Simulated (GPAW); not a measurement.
## Optical response of BeSe

Aim: the dielectric function of BeSe, and the optical constants that follow from it. The cell comes from an older database entry, whose edges can differ from later determinations, mostly by under a per cent.

Main program and level: GPAW 26.7.0; DFT, PBE, plane-wave PAW (GPAW data sets), scalar-relativistic, RPA, optical limit.

The database entry behind the starting cell differs from later determinations by our own check (about 1.3 % short), so it need not match the best structure at ambient conditions.

### Step 1. Set-up

Symmetry: F-43m, No. 216, cubic system. Conventional cell: a = 5.070 Å, b = 5.070 Å, c = 5.070 Å, α = 90.00°, β = 90.00°, γ = 90.00°. Se has 4 Be at 2.20 Å nearest. Nearest to Be lie 4 Se at 2.20 Å. Farther neighbours and most contacts between anions are not listed.

As a file:

```xyz
2
Lattice="0.0000 2.5350 2.5350 2.5350 0.0000 2.5350 2.5350 2.5350 0.0000" Properties=species:S:1:pos:R:3 pbc="T T T"
Se    3.8025    3.8025    3.8025
Be    0.0000    0.0000    0.0000
```

### Step 2. Dielectric function, RPA

Local fields let the induced charge screen the field inside the cell, which as a rule lowers ε, most along directions where the density is uneven.

df.py reads:

```python
from gpaw.response.df import DielectricFunction

df = DielectricFunction('full.gpw', frequencies={'type': 'nonlinear', 'domega0': 0.03, 'omega2': 8},
                        ecut=50,
                        eta=0.15,
                        nbands=22,
                        txt='df.txt')
for direction in ['x']:
    df.get_dielectric_function(xc='RPA', direction=direction, filename=f'df_{direction}.csv')
```

The run is started by

```sh
OMP_NUM_THREADS=1 python df.py
```

Numbers of over 12 decimals in the logs are rounded to 6 here.

The program printed:

```text
Using integrator: PointIntegrator
NonLinearFrequencyDescriptor(from 0.000 to 49.084 eV, 463 points)
Nonperiodic BCs:  [False False False]
Using integrator: PointIntegrator
NonLinearFrequencyDescriptor(from 0.000 to 49.084 eV, 463 points)
Nonperiodic BCs:  [False False False]

Calculating chi0 body with:
    Ground state adapter containing:
    Number of spins: 1
    Number of kpoints: 1728
    Number of irreducible kpoints: 72
    Number of completely occupied states: 4
    Number of partially occupied states: 4

    Linear response parametrization:
    q_c: [0.0, 0.0, 0.0]
    Number of frequency points: 463
    Planewave cutoff: 50.0
    Number of bands: 22
    Number of planewaves: 27
    Broadening (eta): 0.15

Integrating chi0 body.

Symmetries of q_c:
    Direct symmetries (Uq -> q): 24
    Indirect symmetries (TUq -> q): 24
In total 48 allowed symmetries.

72 groups of equivalent kpoints. 95.833333% reduction.

Integral kind: spectral function

Calculating chi0 optical extensions with:
    Ground state adapter containing:
    Number of spins: 1
    Number of kpoints: 1728
    Number of irreducible kpoints: 72
    Number of completely occupied states: 4
    Number of partially occupied states: 4

    Linear response parametrization:
    Number of frequency points: 463
    Planewave cutoff: 50.0
    Number of bands: 22
    Number of planewaves: 27
    Broadening (eta): 0.15
Integrating chi0 head and wings.

Symmetries of q_c:
    Direct symmetries (Uq -> q): 24
    Indirect symmetries (TUq -> q): 24
In total 48 allowed symmetries.

72 groups of equivalent kpoints. 95.833333% reduction.

Integral kind: spectral function wings
```

Elapsed: 3.1 s, on 1 thread of Arm Neoverse V2, shared host; peak memory 0.19 GiB.

This step gave:

```
electronic dielectric constant ε∞, mean over x, y and z (by symmetry where fewer were run) : 5.664
main peak of Im epsilon, first axis                                                        : 6.296 eV
```

Values under the direct gap are tails of Lorentzian lines. The Im ε, E ∥ x by photon energy; read off at these points:

photon energy (eV), Im ε, E ∥ x and a bar:
```
     0.00        0.0 
     0.50        0.0 
     1.00        0.0 
     1.50        0.0 
     2.00        0.1 
     2.50        0.1 
     3.00        0.2 
     3.50        0.2 
     4.00        0.4 #
     4.50        0.9 ##
     5.00        3.6 ######
     5.50        7.9 ##############
     6.00       13.8 #########################
     6.28       16.6 ##############################
     6.50       13.4 ########################
     7.00       12.9 #######################
     7.50        8.2 ###############
     8.00        6.4 ############
     8.50        5.1 #########
     9.00        5.3 ##########
     9.50        4.5 ########
    10.00        2.3 ####
    10.50        1.7 ###
    11.00        2.6 #####
    11.50        2.2 ####
    12.00        1.7 ###
    12.50        1.3 ##
    13.00        1.5 ###
    13.50        1.2 ##
```

Re ε, E ∥ x against photon energy:

| photon energy (eV) | Re ε, E ∥ x |
| --- | --- |
| 0.0 | 5.66 |
| 0.5 | 5.69 |
| 1.0 | 5.76 |
| 1.5 | 5.90 |
| 2.0 | 6.10 |
| 2.5 | 6.39 |
| 3.0 | 6.81 |
| 3.5 | 7.42 |
| 4.0 | 8.39 |
| 4.5 | 10.2 |
| 5.0 | 12.4 |
| 5.5 | 12.6 |
| 6.0 | 10.9 |
| 6.5 | 1.25 |
| 7.0 | 0.651 |
| 7.5 | -2.91 |
| 8.0 | -3.50 |
| 8.5 | -1.89 |
| 9.0 | -1.92 |
| 9.5 | -3.23 |
| 10.0 | -2.81 |
| 10.5 | -1.52 |
| 11.0 | -1.08 |
| 11.5 | -1.13 |
| 12.0 | -1.58 |
| 12.5 | -0.923 |
| 13.0 | -0.912 |
| 13.5 | -0.953 |

Values under the direct gap are tails of Lorentzian lines. The Im ε, E ∥ x by photon energy; read off at these points:

| photon energy (eV) | without local fields | with local fields |
| --- | --- | --- |
| 0.00 | 0 | 0 |
| 0.50 | 0.0184 | 0.0150 |
| 1.00 | 0.0383 | 0.0311 |
| 1.50 | 0.0614 | 0.0498 |
| 2.00 | 0.0904 | 0.0731 |
| 2.50 | 0.130 | 0.105 |
| 3.00 | 0.188 | 0.151 |
| 3.50 | 0.284 | 0.227 |
| 4.00 | 0.476 | 0.378 |
| 4.50 | 1.07 | 0.860 |
| 5.00 | 4.54 | 3.58 |
| 5.50 | 10.5 | 7.89 |
| 6.00 | 18.6 | 13.8 |
| 6.23 | 20.8 | 16.3 |
| 6.28 | 20.7 | 16.6 |
| 6.50 | 15.9 | 13.4 |
| 7.00 | 15.9 | 12.9 |
| 7.50 | 9.18 | 8.22 |
| 8.00 | 6.71 | 6.44 |
| 8.50 | 5.79 | 5.09 |
| 9.00 | 5.44 | 5.29 |
| 9.50 | 3.95 | 4.53 |
| 10.00 | 2.05 | 2.33 |
| 10.50 | 1.75 | 1.66 |
| 11.00 | 2.62 | 2.59 |
| 11.50 | 2.17 | 2.20 |
| 12.00 | 1.42 | 1.69 |
| 12.50 | 1.29 | 1.30 |
| 13.00 | 1.37 | 1.51 |
| 13.50 | 1.000 | 1.17 |

The reflectivity at normal incidence, E ∥ x by photon energy; read off at these points:

| photon energy (eV) | reflectivity at normal incidence, E ∥ x (%) |
| --- | --- |
| 0.000 | 16.7 |
| 0.250 | 16.7 |
| 0.500 | 16.7 |
| 0.750 | 16.8 |
| 1.000 | 17.0 |
| 1.250 | 17.1 |
| 1.500 | 17.4 |
| 1.750 | 17.6 |
| 2.000 | 17.9 |
| 2.250 | 18.3 |
| 2.500 | 18.8 |
| 2.750 | 19.3 |
| 3.000 | 19.9 |
| 3.250 | 20.6 |
| 3.500 | 21.5 |
| 3.750 | 22.5 |
| 4.000 | 23.7 |
| 4.250 | 25.3 |
| 4.500 | 27.4 |
| 4.750 | 30.1 |
| 5.000 | 32.3 |
| 5.250 | 35.0 |
| 5.500 | 36.4 |
| 5.750 | 38.3 |
| 6.000 | 42.2 |
| 6.250 | 45.8 |
| 6.387 | 47.3 |
| 6.500 | 45.4 |
| 6.750 | 42.0 |
| 7.000 | 45.5 |
| 7.250 | 50.8 |
| 7.323 | 51.7 |
| 7.500 | 48.1 |
| 7.750 | 47.9 |
| 8.000 | 50.1 |
| 8.250 | 43.9 |
| 8.500 | 41.4 |
| 8.750 | 38.8 |
| 9.000 | 41.8 |
| 9.250 | 45.1 |
| 9.500 | 50.5 |
| 9.750 | 56.6 |
| 9.888 | 57.7 |
| 10.000 | 56.4 |
| 10.250 | 53.4 |
| 10.500 | 45.8 |
| 10.750 | 32.9 |
| 11.000 | 34.4 |
| 11.250 | 39.9 |
| 11.500 | 35.9 |
| 11.750 | 41.1 |
| 12.000 | 46.5 |
| 12.250 | 46.4 |
| 12.500 | 38.2 |
| 12.750 | 35.5 |
| 13.000 | 35.9 |
| 13.250 | 39.4 |
| 13.500 | 40.7 |
| 13.750 | 40.7 |

The loss function −Im 1/ε at q → 0, E ∥ x has structure finer than the step of the table below, so its rows give means over 0.5 eV, whole bins alone (the curve runs from 0 to 14.0 eV). Peaks (eV: height): 10.74: 0.416.

Values under the direct gap are tails of Lorentzian lines. Table of loss function −Im 1/ε at q → 0, E ∥ x by energy loss; means over each step:

energy loss (eV), loss function −Im 1/ε at q → 0, E ∥ x and a bar:
```
      0.5      0.000 
      1.0      0.001 
      1.5      0.001 
      2.0      0.002 
      2.5      0.003 
      3.0      0.003 
      3.5      0.004 
      4.0      0.005 
      4.5      0.009 
      5.0      0.021 #
      5.5      0.036 ##
      6.0      0.045 ###
      6.5      0.071 ####
      7.0      0.078 ####
      7.5      0.101 ######
      8.0      0.126 #######
      8.5      0.173 ##########
      9.0      0.165 #########
      9.5      0.146 ########
     10.0      0.176 ##########
     10.5      0.327 ###################
     11.0      0.345 ####################
     11.5      0.336 ###################
     12.0      0.325 ###################
     12.5      0.476 ###########################
     13.0      0.491 ############################
     13.5      0.521 ##############################
```

At chosen wavelengths:

| wavelength (nm) | n | k | R (%) | 1/α |
| --- | --- | --- | --- | --- |
| 1550 | 2.39 | 0.005 | 16.9 | 24 µm |
| 1064 | 2.41 | 0.008 | 17.1 | 11 µm |
| 633 | 2.47 | 0.014 | 17.9 | 3.5 µm |
| 450 | 2.57 | 0.024 | 19.3 | 1.5 µm |
| 365 | 2.70 | 0.038 | 21.1 | 755 nm |
| 248 | 3.55 | 0.503 | 32.3 | 39 nm |
| 193 | 2.90 | 2.576 | 46.9 | 6.0 nm |

Below the direct gap, k and the depth come from the tails of the Lorentzian lines, not from transitions.

Rows near the edge hang on the gap, which this functional as a rule makes too small, and phonon-assisted absorption is left out.

### Step 3. Summary of results

| Property | Result |
| --- | --- |
| electronic dielectric constant ε∞, mean over x, y and z (by symmetry where fewer were run) (RPA) | 5.66 |
| main peak of Im epsilon, first axis | 6.30 eV |

In words: At this level (PBE, RPA) BeSe has ε∞ = 5.66 and n = 2.39 at 1550 nm, and Im ε peaks at 6.3 eV. Local fields change the static value along x from 6.44 to 5.66 (-12 %). Distinct maxima of Im ε, read by a parabola through the highest points, lie at 6.30 eV (17), 7.06 eV (13) and 11.02 eV (2.6). Excitons and phonon-assisted transitions are missing; PBE gaps are as a rule too small, which pulls the onset down and ε∞ up. The sum runs over mesh points, so small or evenly spaced maxima can still be ripples of the mesh.

[Machine, clock and banner lines and Python warnings are left out of the logs.]

[Logs are printed without paths, hosts, clocks, repeated set-up lines and the standing remarks that a program may print on its own settings, such as how far it seeks lower states.]

[Hosts, paths, dates, database ids (printed as entryN), source tags and the programs' standing remarks are cut or masked in the printed files.]
